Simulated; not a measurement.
# The vacancy V_Hf in HfO2 (P2_1/c) at charge −4, part 2 of 2

Aim: the structure, spin and electronic states of V_Hf in HfO2 (P2_1/c) with charge −4. The model is a cell of 96 host atoms with 1 Hf taken out.

Plane-wave PAW DFT, r2SCAN; relaxation and single points of a defect supercell at fixed charge in a uniform background.

So far: Starting point; Relaxing the atoms, r2SCAN.

**3. Single point**

Level of this step: plane-wave PAW DFT, r2SCAN; single point of a charged defect supercell on the structure relaxed with r2SCAN; PAW set soft_1.

Defect states can disperse in a cell of this size, so the energy is taken again at a 2×2×2 shifted mesh, on the relaxed structure. This run also reports how far each state near the gap is spread.

The sampling is now a 2×2×2 shifted mesh.

qm4.point/input.yaml reads:

```yaml
crystal:
  checkpoint: "../qm4.relax.run"
  host: checkpoint
total_charge: -4
basis:
  ecutwfc: 500
  xc_grid: 2
hamiltonian:
  xc: r2scan
  pseudopotentials: { kind: paw, paw: { folder: soft_1 } }
kpoints:
  mp_grid: { grid: [2, 2, 2], shift: [0.5, 0.5, 0.5] }
scf:
  occupations: { method: fermi_dirac, width: 0.01 }
  max_iter: 100
output:
  forces: true
  eigenvalues: true
  charged_corrections:
    epsilon: [[5.04, 0.0, 0.14], [0.0, 5.07, 0.0], [0.14, 0.0, 4.75]]
    static_epsilon: [[20.65, 0.0, 1.35], [0.0, 18.84, 0.0], [1.35, 0.0, 15.26]]
    defect_position: [0.638089, 0.520914, 0.604131]
  eigenstates: { localisation: true }
  populations: true
checkpoint:
  read: "../qm4.relax.run"
  write: "../qm4.point.run"
  compress: false
  write_wavefunctions: false
  write_every: 100000
```

Launch:

```
> dft run input.yaml --threads 10 --pin off --max-ram 37683MiB --backend cuda --events-out ev --progress --plain --runs-dir out
```

Numbers of over 12 decimals in the logs are rounded to 6 here.

The log of the run:

```text
[...]
crystal.checkpoint: the structure is that of <dir>, a `relax` run, at its step 6: its result, under r2scan at a charge of -4 e; 95 atoms read, 0 with a starting moment; crystal.structure_sha256 for this input is
[...]
GPU FFT provider: cuFFT
GPU libraries: cuBLAS 13.8.2, cuFFT 12.4.0, cuSOLVER 12.3.4
Crystal: 95 atoms, lattice volume = 1107.655 Å³
Basis set: ecut = 500 eV, 28081 PW (Γ), exchange–correlation on 150×160×160 points (8 copies of the dense FFT grid, shifted against one another)
Bands: 717, of which v1, the nominal top of the filled ones, is band 597 counted from 1 (596 counted from 0)
Symmetry: 1 space group operations
[...]
k-points: 4 of 8 (time reversal used)
[...]
Stability of the state it starts from, as read at its close in the unpolarized treatment: not read negative (Ritz values of 1 − χ₀K, real part plus size of imaginary part, from 1.1 to 1.6, by its mixing steps under no symmetry)
[...]
GPU buffer pool allocated for 480000 grid points (all kernels)
[...]
SCF iter   4: F=-524267.938013 eV  HF=-524267.938013 eV  |F-HF|=1.51e-8  |Δ(HF+E_count)|=   2.43e-8  Δρ=1.88e-6  dr2=2.79e-8  dr2_τ=2.58e-9  ethr=8.38e-12  ⟨swp⟩=4.8  Hψ=10138  notcnv=0
SCF 1 converged in 4 iterations: F = -524267.938013 eV  dr2 = 2.79e-8
[...]
SCF converged after 4 iterations
Free energy (F): -524267.938013 eV
[...]
Internal energy: -524267.938013 eV  (E = F + TS)
E sigma→0 (E₀):  -524267.938013 eV
Fermi energy:    14.573413 eV
[...]
--- Forces (eV/Å), atoms counted from 1 ---
  atom   1  Hf    -0.00197211    -0.00483804    -0.00682671
  atom   2  Hf    -0.00385674    -0.00183304    -0.00518346
  [... 19 atoms left out ...]
  atom  22  O      0.00253945    -0.00076870     0.00406952
  [... 30 atoms left out ...]
  atom  53  O      0.00035776     0.00259940    -0.00235101
  [... 14 atoms left out ...]
  atom  68  O     -0.00431246     0.00188582     0.00230195
  [... 15 atoms left out ...]
  atom  84  O     -0.00203205     0.00476683     0.00079105
  atom  85  Hf     0.01142583     0.00142489     0.00843045
  [... 1 atom left out ...]
  atom  87  Hf    -0.00489946     0.00518846     0.00032642
  [... 1 atom left out ...]
  atom  89  O     -0.00278994     0.00062656    -0.00073894
  atom  90  O      0.00141485     0.00061048     0.00259988
  [... 1 atom left out ...]
  atom  92  O      0.00230488    -0.00431618    -0.00690116
  [... 3 atoms left out ...]
  max |Σ_I F_I| component: 6.67e-4 eV/Å
[...]
F Makov-Payne    = n/a  (the rows are of the electrons' constant alone; dft place-levels tells what screens the charge)
[...]
--- Band table (eV) ---
[...]
[... further k-points left out ...]
--- Löwdin populations: 95 sites ---
  site symbol       q [e]
     0     Hf     24.5424
     1     Hf     24.5522
  [... 19 atoms left out ...]
    21      O      6.6324
  [... 30 atoms left out ...]
    52      O      6.6757
  [... 14 atoms left out ...]
    67      O      6.6842
  [... 15 atoms left out ...]
    83      O      6.6376
    84     Hf     24.5451
  [... 1 atom left out ...]
    86     Hf     24.5197
  [... 1 atom left out ...]
    88      O      6.6977
    89      O      6.6957
  [... 1 atom left out ...]
    91      O      6.6464
  [... 3 atoms left out ...]
  spilling = 0.002824 (of n_electrons = 1194.000000)
```

Wall time 11 s (1 × NVIDIA H100 80GB HBM3 with 10 threads of AMD EPYC 7R13 (Zen 3), shared host); peak memory 3.9 GiB.

Under r2SCAN at a 2×2×2 shifted mesh the largest force component on this structure is 0.01 eV/Å.

States next to the filling edge at the first k-point, on the run's own zero (eigenstates.tsv). The participation number counts the atoms that a state is spread over, of 95; bands count from 0.

| spin | band | energy (eV) | occupation | participation | largest share on | share |
| --- | --- | --- | --- | --- | --- | --- |
| both | 591 | 11.919 | 2.00 | 20.8 | O84 | 0.12 |
| both | 592 | 11.975 | 2.00 | 18.3 | O68 | 0.16 |
| both | 593 | 12.013 | 2.00 | 30.8 | O92 | 0.06 |
| both | 594 | 12.083 | 2.00 | 11.2 | O92 | 0.24 |
| both | 595 | 12.183 | 2.00 | 12.6 | O92 | 0.21 |
| both | 596 | 12.307 | 2.00 | 5.6 | O22 | 0.35 |
| both | 597 | 16.880 | 0.00 | 46.2 | Hf4 | 0.05 |
| both | 598 | 17.002 | 0.00 | 51.3 | Hf74 | 0.06 |
| both | 599 | 17.110 | 0.00 | 56.5 | Hf4 | 0.05 |
| both | 600 | 17.186 | 0.00 | 43.3 | Hf3 | 0.06 |
| both | 601 | 17.244 | 0.00 | 43.2 | Hf28 | 0.07 |

Under r2SCAN at the first k-point of a 2×2×2 shifted mesh, the highest filled state is spread over 6 of 95 atoms, and the lowest empty one, 4.57 eV above it, is spread over 46 of 95 atoms.

Löwdin populations of the atoms near the centre, and their excess over far atoms of the same element, which can also hold differences between inequivalent host sites (the log counts sites from 0):

```
atom  distance from the centre (Å)  electrons  excess
 O92                          2.14      6.646  -0.080
 O22                          2.18      6.632  -0.094
 O68                          2.34      6.684  -0.043
 O84                          2.38      6.638  -0.089
 O53                          2.42      6.676  -0.051
 O90                          2.43      6.696  -0.031
 O89                          2.47      6.698  -0.029
 Hf2                          3.13     24.552   0.010
```

From the caveats of place-levels on the r2SCAN run of this state at a 2×2×2 shifted mesh, each cut to its opening words:

- charge −4: it parts from the run at its places by a charge that spreads by about 3.7 Å along one vector (1.7 Å or more is wide), by its potential at epsilon [[5.04, 0, [...]
- charge −4: its displacements don't fall off away from the defect: farther atoms stand 0.023 Å off the host's places

**4. What came out**

```
charge                                                                 : −4
total moment                                                           : none, the run has no spin polarisation
energy gained in the first finished relaxation of this state as set up : 7.22 eV, from the randomly displaced start
largest displacement from the ideal sites                              : 0.30 Å
atoms nearest to the centre                                            : O 2.14, O 2.18, O 2.34, O 2.38, O 2.42, O 2.43, O 2.47 Å
highest filled state at the first k-point                              : spread over 6 of 95 atoms
lowest empty state at the first k-point                                : 4.57 eV above it, spread over 46 of 95 atoms
```

In words: At charge −4 the cell relaxes by 7.22 eV from its start (a figure that depends in part on that start) in its first finished relaxation; after the last one (r2SCAN) atoms stand up to 0.30 Å from the ideal sites; at the first k-point the highest filled state is spread over 6 of 95 atoms and the lowest empty one lies 4.57 eV above it. place-levels (r2SCAN) holds charge −4 at 0 μB, and puts (−3/−4) at 0.95 eV above the valence top, with a gap of 4.60 eV. The energy fell by 7.222 eV from the randomly displaced start; against the sites as typed, O84 ends farthest off, by 0.30 Å, once the mean shift is taken out. Against a neutral run at the same places, place-levels reads the difference in charge as wide (3.74 Å where it is widest against the cell, wide from 1.75 Å); the carrier so read can be that of either run. Keep in mind: r2SCAN makes the gap too small and tends to spread out bound carriers; spin–orbit coupling, which can matter with heavy atoms, is left out.

[Logs are printed without paths, hosts, clocks, repeated set-up lines and the standing remarks that a program may print on its own settings, such as how far it seeks lower states.]

[Hosts, paths, dates, database ids (printed as entryN), source tags and the programs' standing remarks are cut or masked in the printed files.]

[A defect's name tells the site on which it was built; relaxed atoms can leave that site.]

[For some hosts the program warned that the k-mesh of the response run may be too coarse for force constants and the static dielectric constant; such warnings are not shown here.]
